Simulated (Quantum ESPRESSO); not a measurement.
# Band extrema and thermoelectric coefficients of TiO2 (Rutile), part 3 of 5

How do electrons and holes move in TiO2 (Rutile)? Find the band edges, their curvature and the transport coefficients against doping.

Quantum ESPRESSO 7.5; DFT PBEsol, scalar-relativistic, plane waves, PseudoDojo norm-conserving pseudopotentials.

So far, gap on the ground-state mesh (eV): step 2 (a first look on a coarse mesh) 1.88; step 3 (ground state) 1.88.

## (4) Bands over the whole zone

A mesh of 12×12×16 points at fixed density shows where the extrema lie and feeds the interpolation.

Contents of nscf.in:

```
 &control
  verbosity = 'high'
    calculation='nscf',
    prefix='x',
    outdir='./tmp',
    pseudo_dir='./pseudo',
 /
 &system
  nbnd = 36
    ibrav=0,
    nat=6,
    ntyp=2,
    ecutwfc=84.0,
    occupations='fixed',
 /
 &electrons
  diago_full_acc = .true.
  diago_thr_init = 1.0d-9
    conv_thr=1.0d-12,
    mixing_beta=0.7,
    electron_maxstep=100,
 /
ATOMIC_SPECIES
 Ti     47.8670  Ti.upf
 O      15.9990  O.upf
CELL_PARAMETERS angstrom
     4.592200000    0.000000000    0.000000000
     0.000000000    4.592200000    0.000000000
     0.000000000    0.000000000    2.957400000
ATOMIC_POSITIONS crystal
 Ti     0.000000000   0.000000000   0.000000000
 Ti     0.500000000   0.500000000   0.500000000
 O      0.304960000   0.304960000   0.000000000
 O      0.195040000   0.804960000   0.500000000
 O      0.695040000   0.695040000   0.000000000
 O      0.804960000   0.195040000   0.500000000
K_POINTS automatic
 12 12 16 0 0 0
```

Command:

```sh
$ OMP_NUM_THREADS=1 mpirun -n 4 pw.x -nk 4 -in nscf.in > nscf.out
```

The program printed:

```text
[banner, memory and clock lines left out]
Program PWSCF v.7.5

     Atomic positions and unit cell read from directory:
     ./tmp/x.save/

     Message from routine setup:
     using ibrav=0 with symmetry is DISCOURAGED, use correct ibrav instead

     G-vector sticks info

     bravais-lattice index     =            0
     lattice parameter (alat)  =       8.6780  a.u.
     unit-cell volume          =     420.8703 (a.u.)^3
     number of atoms/cell      =            6
     number of atomic types    =            2
     number of electrons       =        48.00
     number of Kohn-Sham states=           36
     kinetic-energy cutoff     =      84.0000  Ry
     charge density cutoff     =     336.0000  Ry
     Exchange-correlation= PBESOL
                           (   1   4  10   8   0   0   0)

     celldm(1)=   8.678000  celldm(2)=   0.000000  celldm(3)=   0.000000
     celldm(4)=   0.000000  celldm(5)=   0.000000  celldm(6)=   0.000000

     crystal axes: (cart. coord. in units of alat)
               a(1) = (   1.000000   0.000000   0.000000 )
               a(2) = (   0.000000   1.000000   0.000000 )
               a(3) = (   0.000000   0.000000   0.644005 )

     reciprocal axes: (cart. coord. in units 2 pi/alat)
               b(1) = (  1.000000  0.000000  0.000000 )
               b(2) = (  0.000000  1.000000  0.000000 )
               b(3) = (  0.000000  0.000000  1.552783 )

     PseudoPot. # 1 for Ti read from file:
     ./pseudo/Ti.upf
     Pseudo is Norm-conserving + core correction, Zval = 12.0
     Using radial grid of 1586 points,  6 beta functions with:
                l(1) =   0
                l(2) =   0
                l(3) =   1
                l(4) =   1
                l(5) =   2
                l(6) =   2

     PseudoPot. # 2 for O  read from file:
     ./pseudo/O.upf
     Pseudo is Norm-conserving + core correction, Zval =  6.0
     Using radial grid of  936 points,  5 beta functions with:
                l(1) =   0
                l(2) =   0
                l(3) =   1
                l(4) =   1
                l(5) =   2

     atomic species   valence    mass     pseudopotential
     Ti               12.00    47.86700     Ti( 1.00)
     O                 6.00    15.99900     O ( 1.00)

     16 Sym. Ops., with inversion, found ( 8 have fractional translation)

   Cartesian axes

     site n.     atom                  positions (alat units)
         1        Ti     tau(   1) = (   0.0000000   0.0000000   0.0000000  )
         2        Ti     tau(   2) = (   0.5000000   0.5000000   0.3220025  )
         3        O      tau(   3) = (   0.3049600   0.3049600   0.0000000  )
         4        O      tau(   4) = (   0.1950400   0.8049600   0.3220025  )
         5        O      tau(   5) = (   0.6950400   0.6950400   0.0000000  )
         6        O      tau(   6) = (   0.8049600   0.1950400   0.3220025  )

   Crystallographic axes

     site n.     atom                  positions (cryst. coord.)
         1        Ti     tau(   1) = (  0.0000000  0.0000000  0.0000000  )
         2        Ti     tau(   2) = (  0.5000000  0.5000000  0.5000000  )
         3        O      tau(   3) = (  0.3049600  0.3049600  0.0000000  )
         4        O      tau(   4) = (  0.1950400  0.8049600  0.5000000  )
         5        O      tau(   5) = (  0.6950400  0.6950400  0.0000000  )
         6        O      tau(   6) = (  0.8049600  0.1950400  0.5000000  )

     number of k points=   252
                       cart. coord. in units 2pi/alat
        k(    1) = (   0.0000000   0.0000000   0.0000000), wk =   0.0008681
        k(    2) = (   0.0000000   0.0000000   0.0970489), wk =   0.0017361
        k(    3) = (   0.0000000   0.0000000   0.1940979), wk =   0.0017361
        k(    4) = (   0.0000000   0.0000000   0.2911468), wk =   0.0017361
        k(    5) = (   0.0000000   0.0000000   0.3881957), wk =   0.0017361
        k(    6) = (   0.0000000   0.0000000   0.4852446), wk =   0.0017361
        [...]

                       cryst. coord.
        k(    1) = (   0.0000000   0.0000000   0.0000000), wk =   0.0008681
        k(    2) = (   0.0000000   0.0000000   0.0625000), wk =   0.0017361
        k(    3) = (   0.0000000   0.0000000   0.1250000), wk =   0.0017361
        k(    4) = (   0.0000000   0.0000000   0.1875000), wk =   0.0017361
        k(    5) = (   0.0000000   0.0000000   0.2500000), wk =   0.0017361
        k(    6) = (   0.0000000   0.0000000   0.3125000), wk =   0.0017361
        [...]

     Dense  grid:    43841 G-vectors     FFT dimensions: (  54,  54,  36)

     Dynamical RAM for                 wfc:       3.01 MB

     Dynamical RAM for     wfc (w. buffer):       3.01 MB

     Dynamical RAM for           str. fact:       1.34 MB

     Dynamical RAM for           local pot:       0.00 MB

     Dynamical RAM for          nlocal pot:       7.35 MB

     Dynamical RAM for                qrad:       2.94 MB

     Dynamical RAM for          rho,v,vnew:       4.41 MB

     Dynamical RAM for           G-vectors:       2.84 MB

     Dynamical RAM for          h,s,v(r/c):       0.24 MB

     Dynamical RAM for          <psi|beta>:       0.05 MB

     Dynamical RAM for                 psi:       6.01 MB

     Dynamical RAM for                hpsi:       6.01 MB

     Dynamical RAM for      wfcinit/wfcrot:       6.04 MB

     The potential is recalculated from file :
     ./tmp/x.save/charge-density

     Starting wfcs are   36 randomized atomic wfcs

     Band Structure Calculation
     Davidson diagonalization with overlap

     Computing kpt #:     1  of    63 on this pool

     Computing kpt #:     2  of    63 on this pool

     Computing kpt #:     3  of    63 on this pool

     Computing kpt #:     4  of    63 on this pool

     Computing kpt #:     5  of    63 on this pool

     Computing kpt #:     6  of    63 on this pool

     Computing kpt #:     7  of    63 on this pool

     Computing kpt #:     8  of    63 on this pool

     Computing kpt #:     9  of    63 on this pool

     Computing kpt #:    10  of    63 on this pool

     Computing kpt #:    11  of    63 on this pool

     Computing kpt #:    12  of    63 on this pool

     Computing kpt #:    13  of    63 on this pool

     Computing kpt #:    14  of    63 on this pool

     Computing kpt #:    15  of    63 on this pool

     Computing kpt #:    16  of    63 on this pool

[...]
Computing kpt #:    56  of    63 on this pool

     Computing kpt #:    57  of    63 on this pool

     Computing kpt #:    58  of    63 on this pool

     Computing kpt #:    59  of    63 on this pool

     Computing kpt #:    60  of    63 on this pool

     Computing kpt #:    61  of    63 on this pool

     Computing kpt #:    62  of    63 on this pool

     Computing kpt #:    63  of    63 on this pool

     ethr =  1.00E-09,  avg # of iterations = 26.8

     End of band structure calculation

          k = 0.0000 0.0000 0.0000 (  5481 PWs)   bands (ev):

   -47.5594 -47.5415 -24.0076 -24.0076 -23.8375 -23.8375 -23.7991 -23.7640
    -9.0567  -7.8586  -7.0898  -7.0898   3.1977   3.6400   4.0565   5.1914
     5.1914   6.4604   6.4604   7.0428   8.3333   8.5908   8.5908   9.0463
    10.9281  11.2183  11.4790  11.5714  11.5714  13.5301  13.6899  15.7729
    15.7729  16.6976  16.8401  20.5125

          k = 0.0000 0.0000 0.0970 (  5477 PWs)   bands (ev):

   -47.5576 -47.5401 -24.0031 -24.0031 -23.8367 -23.8367 -23.8171 -23.7829
    -9.0138  -7.8335  -7.1104  -7.1104   3.2564   3.6848   4.1020   5.1348
     5.1348   6.5545   6.5545   6.9149   8.1520   8.5080   8.5080   9.0294
    11.0402  11.2625  11.4492  11.6252  11.6252  13.5920  13.6572  15.7034
    15.7034  16.6611  16.9407  20.6824

          k = 0.0000 0.0000 0.1941 (  5473 PWs)   bands (ev):

   -47.5525 -47.5361 -23.9899 -23.9899 -23.8679 -23.8364 -23.8345 -23.8345
    -8.8900  -7.7634  -7.1691  -7.1691   3.4264   3.8132   4.2377   5.0209
     5.0209   6.5776   6.7747   6.7747   7.7016   8.2779   8.2779   8.9664
    11.3018  11.3688  11.3764  11.7724  11.7724  13.5605  13.7601  15.5372
    15.5372  16.4899  17.2868  21.1414

          k = 0.0000 0.0000 0.2911 (  5456 PWs)   bands (ev):

   -47.5449 -47.5301 -23.9697 -23.9697 -23.9431 -23.9157 -23.8315 -23.8315
    -8.6982  -7.6635  -7.2567  -7.2567   3.6894   4.0067   4.4610   4.9289
     4.9289   6.1311   7.0258   7.0258   7.1340   7.9419   7.9419   8.8254
    11.3062  11.4937  11.6079  11.9803  11.9803  13.4034  13.9878  15.3563
    15.3563  16.2019  17.8197  21.7813

     [... levels at further points cut ...]
          k =-0.5000-0.5000-0.7764 (  5472 PWs)   bands (ev):

   -47.5082 -47.5082 -24.2464 -24.2464 -23.8619 -23.8619 -23.8436 -23.8436
    -7.7221  -7.7221  -7.4254  -7.4254   4.2521   4.2521   4.4200   4.4200
     5.4904   5.4904   6.3073   6.3073   7.7547   7.7547   8.3644   8.3644
    11.6572  11.6572  12.2897  12.2897  12.2945  12.2945  15.0474  15.0474
    15.1606  15.1606  20.5104  20.5104

     highest occupied, lowest unoccupied level (ev):     9.0463   10.9281

     XML data file, pseudopotentials, collected wavefunctions
```

Run time: 98 s. Hardware: 4 MPI ranks of Arm Neoverse V2, shared host; peak memory 0.08 GiB.

This step gave:

- gap on the band mesh: 1.882 eV

[end of part 3 of 5]

[Launcher and loader lines and one remark on files are left out of these logs.]

[Logs are printed without paths, hosts, clocks, repeated set-up lines and the standing remarks that a program may print on its own settings, such as how far it seeks lower states.]

[Hosts, paths, dates, database ids (printed as entryN), source tags and the programs' standing remarks are cut or masked in the printed files.]
